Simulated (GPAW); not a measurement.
## How little is enough? Convergence of the optics of C

Aim: the k-mesh of the sum at mesh points that the static response and the spectrum of C need.

Program: GPAW 26.7.0. Level of theory: DFT, PBE, plane-wave PAW (GPAW data sets), scalar-relativistic, RPA, optical limit. Results are calculated unless marked as measured.

### 1. The starting structure

Symmetry: Fd-3m, No. 227, cubic system. The conventional cell has a = 3.567 Å, b = 3.567 Å, c = 3.567 Å, α = 90.00°, β = 90.00°, γ = 90.00°. Nearest to C lie 4 C at 1.54 Å.

As a file:

```cif
data_structure
_symmetry_space_group_name_H-M 'P 1'
_symmetry_Int_Tables_number 1
_cell_length_a 2.5221
_cell_length_b 2.5221
_cell_length_c 2.5221
_cell_angle_alpha 60.000
_cell_angle_beta 60.000
_cell_angle_gamma 60.000
_cell_volume 11.34
loop_
_atom_site_label
_atom_site_type_symbol
_atom_site_fract_x
_atom_site_fract_y
_atom_site_fract_z
_atom_site_occupancy
C1 C 0.75000 0.75000 0.75000 1
C2 C 0.50000 0.50000 0.50000 1
```

### 2. Ground state

The self-consistent density comes first; it also tells whether there is a gap, which decides the occupations and the need for a Drude term.

Contents of gs.py:

```python
from ase import Atoms
from ase.dft.bandgap import bandgap
from gpaw import GPAW, PW, FermiDirac

atoms = Atoms(['C', 'C'],
              cell=[[0.000000000000, 1.783370000000, 1.783370000000],
                    [1.783370000000, 0.000000000000, 1.783370000000],
                    [1.783370000000, 1.783370000000, 0.000000000000]],
              scaled_positions=[[0.750000000000, 0.750000000000, 0.750000000000],
                                [0.500000000000, 0.500000000000, 0.500000000000]],
              pbc=[True, True, True])
atoms.calc = GPAW(mode=PW(550), xc='PBE', kpts={'size': (11, 11, 11), 'gamma': True},
                  occupations=FermiDirac(0.05), maxiter=150, txt='gs.txt')
print('energy (eV)', atoms.get_potential_energy())
print('Fermi level (eV)', atoms.calc.get_fermi_level())
print('valence electrons', atoms.calc.get_number_of_electrons())
print('gap (eV)', bandgap(atoms.calc, output=None)[0])
print('direct gap (eV)', bandgap(atoms.calc, direct=True, output=None)[0])
atoms.calc.write('gs.gpw')
```

Launch:

```console
> OMP_NUM_THREADS=1 python gs.py
```

Numbers of over 12 decimals in the logs are rounded to 6 here.

Output:

```text
__  _  _
 | _ |_)|_||  |
 |__||  | ||/\| - 26.7.0

Versions:
  Python: 3.12.14
  ASE:    3.29.0
  Numpy:  2.5.5
  Scipy:  1.18.1
  Libxc:  7.0.0

Input parameters:
  mode=PW(ecut=550.0),
  kpts=MonkhorstPack(size=(11, 11, 11), gamma=True),
  maxiter=150,
  occupations=Occupations(name='fermi-dirac', width=0.05, fixmagmom=False),
  xc=XC(name='PBE')

Diagonalizing LCAO Hamiltonian
Converting LCAO to pw mode

          C
[...]
|          6 |        17.664 |     0.000 |
|          7 |        25.407 |     0.000 |

Gap: 4.132 eV
Transition (v -> c):
  (s=0, k=0, n=3, [0.00, 0.00, 0.00]) -> (s=0, k=20, n=4, [0.36, 0.36, 0.00])
Direct/indirect transitions are different
Direct gap: 5.599 eV
Transition at: (s=0, k=0, n=3, [0.00, 0.00, 0.00])

--- standard output ---
energy (eV) -18.178296
Fermi level (eV) 13.851386
valence electrons 8.0
gap (eV) 4.132479
direct gap (eV) 5.598950
[key lines of the parts left out:]
Converged in 7 steps
Free energy:     -18.178296
dipole moment: (2.140928, 2.140928, 2.140928)  # |e|*Ang
```

The job ended after 4.8 s (1 thread of Arm Neoverse V1, shared host; peak memory 0.12 GiB).

There is a gap, 4.13 eV on this mesh (points off the mesh can give less), so no carriers' term is needed.

### 3. Bands for the response

At the fixed density, many empty bands are solved on the mesh of the response, since the spectrum sums over them.

Contents of nscf.py:

```python
from ase.dft.bandgap import bandgap
from gpaw import GPAW, FermiDirac

calc = GPAW('gs.gpw').fixed_density(kpts={'size': (20, 20, 20), 'gamma': True}, nbands=20, convergence={'bands': 14},
                                    occupations=FermiDirac(0.001), txt='nscf.txt')
print('gap (eV)', bandgap(calc, output=None)[0])
print('direct gap (eV)', bandgap(calc, direct=True, output=None)[0])
print('top band over the Fermi level (eV)', min(calc.get_eigenvalues(kpt=k)[13] for k in range(len(calc.get_ibz_k_points()))) - calc.get_fermi_level())
calc.write('full.gpw', mode='all')
```

Launch:

```console
> OMP_NUM_THREADS=1 python nscf.py
```

Output:

```text
Diagonalizing LCAO Hamiltonian
Converting LCAO to pw mode
convergence criteria:
- Maximum integral of absolute [eigenst]ate change: 4e-08 eV^2 / valence electron
maximum number of iterations: 150

SCF iterations
|iter     |      energy | eigst |  dens |
|iter:   1||             | +2.92 |       |
|iter:   2||             | +1.24 |       |
|iter:   3||             | -1.07 |       |
|iter:   4||             | -2.77 |       |
|iter:   5||             | -4.93 |       |
|iter:   6||             | -6.55 |       |
|iter:   7||             | -7.81c|       |
SCF steps: 7
  __  _  _
 | _ |_)|_||  |
 |__||  | ||/\| - 26.7.0

Versions:
  Python: 3.12.14
  ASE:    3.29.0
  Numpy:  2.5.5
  Scipy:  1.18.1
  Libxc:  7.0.0

Input parameters:
  mode=PW(ecut=550.0),
  convergence={'bands': 14},
  gpts=array([14, 14, 14]),
  kpts=MonkhorstPack(size=(20, 20, 20), gamma=True),
  maxiter=150,
  nbands=20,
  occupations=Occupations(name='fermi-dirac', width=0.001, fixmagmom=False),
  parallel={},
  xc=XC(name='PBE')

--- standard output ---
gap (eV) 4.137621
direct gap (eV) 5.598950
top band over the Fermi level (eV) 25.762704
```

Wall time 27 s (1 thread); peak memory 0.17 GiB.

### 4. Dielectric function, RPA

Local fields let the induced charge screen the field inside the cell, which as a rule lowers ε, most along directions where the density is uneven.

Contents of df.py:

```python
from gpaw.response.df import DielectricFunction

df = DielectricFunction('full.gpw', frequencies={'type': 'nonlinear', 'domega0': 0.03, 'omega2': 8},
                        ecut=70,
                        eta=0.12,
                        nbands=14,
                        txt='df.txt')
for direction in ['x']:
    df.get_dielectric_function(xc='RPA', direction=direction, filename=f'df_{direction}.csv')
```

Launch:

```console
> OMP_NUM_THREADS=1 python df.py
```

Output:

```text
Using integrator: PointIntegrator
NonLinearFrequencyDescriptor(from 0.000 to 65.392 eV, 498 points)
Nonperiodic BCs:  [False False False]
Using integrator: PointIntegrator
NonLinearFrequencyDescriptor(from 0.000 to 65.392 eV, 498 points)
Nonperiodic BCs:  [False False False]

Calculating chi0 body with:
    Ground state adapter containing:
    Number of spins: 1
    Number of kpoints: 8000
    Number of irreducible kpoints: 256
    Number of completely occupied states: 4
    Number of partially occupied states: 4

    Linear response parametrization:
    q_c: [0.0, 0.0, 0.0]
[...]
Calculating chi0 optical extensions with:
    Ground state adapter containing:
    Number of spins: 1
    Number of kpoints: 8000
    Number of irreducible kpoints: 256
    Number of completely occupied states: 4
    Number of partially occupied states: 4

    Linear response parametrization:
    Number of frequency points: 498
    Planewave cutoff: 70.0
    Number of bands: 14
    Number of planewaves: 15
    Broadening (eta): 0.12
Integrating chi0 head and wings.

Symmetries of q_c:
    Direct symmetries (Uq -> q): 24
    Indirect symmetries (TUq -> q): 24
In total 48 allowed symmetries.

256 groups of equivalent kpoints. 96.8% reduction.

Integral kind: spectral function wings
```

Wall time 5.3 s (1 thread); peak memory 0.17 GiB.

Values under the direct gap are tails of Lorentzian lines. Im ε, E ∥ x against photon energy; read off at these points:

```csv
photon energy (eV),"Im ε, E ∥ x"
0.00,0
0.50,0.00519
1.00,0.0106
1.50,0.0164
2.00,0.0229
2.50,0.0306
3.00,0.0399
3.50,0.0521
4.00,0.0692
4.50,0.0965
5.00,0.153
5.50,0.437
6.00,1.71
6.50,2.83
7.00,2.66
7.50,2.96
8.00,3.85
8.50,4.19
9.00,5.07
9.50,5.70
10.00,7.64
10.50,9.11
11.00,20.7
11.50,23.5
12.00,9.52
12.50,7.76
12.92,10.9
13.00,10.3
13.50,5.62
```

The most distinct maxima of the Im ε, E ∥ x lie at 11.56 and 12.92 eV, the highest at 11.6 eV. 

### 5. K-mesh of the sum at mesh points

A plain sum over mesh points converges slowly, because sharp features of the joint density of states are sampled at few places.

df.py is that of step 4.

Each run of this series follows a band step on its own mesh, and only the first axis is run.

```csv
k-mesh of the sum at mesh points,"electronic dielectric constant ε∞, mean over x, y and z (by symmetry where fewer were run)",against the last (%),curve against the last (%),time,memory (GiB)
8×8×8,5.836,+0.98,39.3,6.5 s,0.15
10×10×10,5.79,+0.19,35.4,8.4 s,0.16
12×12×12,5.781,+0.03,29.7,12 s,0.16
14×14×14,5.78,+0.01,21.7,16 s,0.16
16×16×16,5.779,-0.00,18.9,20 s,0.16
20×20×20,5.779,+0.00,15.8,32 s,0.17
23×23×23,5.779,-0.00,12.0,46 s,0.17
27×27×27,5.779,+0.00,0.0,69 s,0.19
```

The curve's departure is the area between Im ε of a run and of the last, over the area under the last, as far as both reach. Times are for 1 thread of Arm Neoverse V1, shared host, the bands' step included.

The Im ε has structure finer than the step of the table below, so its rows give means over 0.25 eV, whole bins alone (the curve runs from 0 to 14.0 eV). Peaks (eV: height): 8×8×8 7.097: 7.29, 9.957: 12.3, 11.029: 33.8; 16×16×16 11.029: 21.5, 11.787: 22.4, 13.599: 8.11; 27×27×27 11.328: 24.5.

The runs together. Table of Im ε by photon energy; means over each step:

```csv
photon energy (eV),8×8×8,16×16×16,27×27×27
0.25,0.00268,0.00259,0.00259
0.50,0.00538,0.00520,0.00520
0.75,0.00814,0.00786,0.00786
1.00,0.0110,0.0106,0.0106
1.25,0.0139,0.0134,0.0134
1.50,0.0170,0.0164,0.0164
1.75,0.0203,0.0196,0.0196
2.00,0.0239,0.0229,0.0229
2.25,0.0277,0.0266,0.0266
2.50,0.0319,0.0306,0.0306
2.75,0.0367,0.0350,0.0350
3.00,0.0420,0.0400,0.0400
3.25,0.0482,0.0456,0.0456
3.50,0.0555,0.0522,0.0522
3.75,0.0644,0.0599,0.0599
4.00,0.0755,0.0694,0.0693
4.25,0.0903,0.0812,0.0811
4.50,0.112,0.0970,0.0968
4.75,0.147,0.119,0.119
5.00,0.220,0.155,0.153
5.25,0.467,0.231,0.222
5.50,1.84,0.501,0.446
5.75,1.50,0.813,1.11
6.00,0.526,2.24,1.70
6.25,0.500,1.87,2.10
6.50,0.817,1.86,2.38
6.75,2.55,3.20,2.66
7.00,6.25,3.14,2.94
7.25,4.75,2.40,3.00
7.50,4.79,3.77,3.43
7.75,2.89,3.43,3.46
8.00,1.91,3.93,3.67
8.25,1.63,3.50,4.32
8.50,4.40,4.63,4.02
8.75,7.39,4.94,4.61
9.00,5.66,4.65,5.23
9.25,4.19,5.27,5.13
9.50,6.31,5.81,6.06
9.75,7.25,7.20,6.51
10.00,11.3,7.20,7.18
10.25,7.91,7.76,8.63
10.50,12.6,10.4,9.98
10.75,15.0,14.6,13.3
11.00,30.7,20.1,20.0
11.25,20.9,17.3,23.5
11.50,8.81,16.4,17.2
11.75,4.96,20.6,12.4
12.00,6.76,16.1,13.2
12.25,7.05,9.42,12.0
12.50,5.04,6.64,8.18
12.75,4.53,5.37,6.89
13.00,6.88,5.24,6.98
13.25,7.53,5.56,7.64
13.50,7.24,7.29,7.04
13.75,11.9,7.56,5.88
```

Even the cheapest run, 8×8×8, lies within 1 % of the last. The curve still moves by 12 % between the last two runs.

### 6. Results

| Item | Value |
| --- | --- |
| k-mesh of the sum at mesh points | 8×8×8 (5.836, 6.5 s) |

What this shows: Settings that hold the static response within 1 %: k-mesh of the sum at mesh points: 8×8×8. The cheapest run is off by 1.0 %. The other settings weren't varied here. Convergence concerns the numerics only. Excitons and phonon-assisted transitions are missing; PBE gaps are as a rule too small, which pulls the onset down and ε∞ up. The sum runs over mesh points, so small or evenly spaced maxima can still be ripples of the mesh.

[Machine, clock and banner lines and Python warnings are left out of the logs.]

[Logs are printed without paths, hosts, clocks, repeated set-up lines and the standing remarks that a program may print on its own settings, such as how far it seeks lower states.]

[Hosts, paths, dates, database ids (printed as entryN), source tags and the programs' standing remarks are cut or masked in the printed files.]
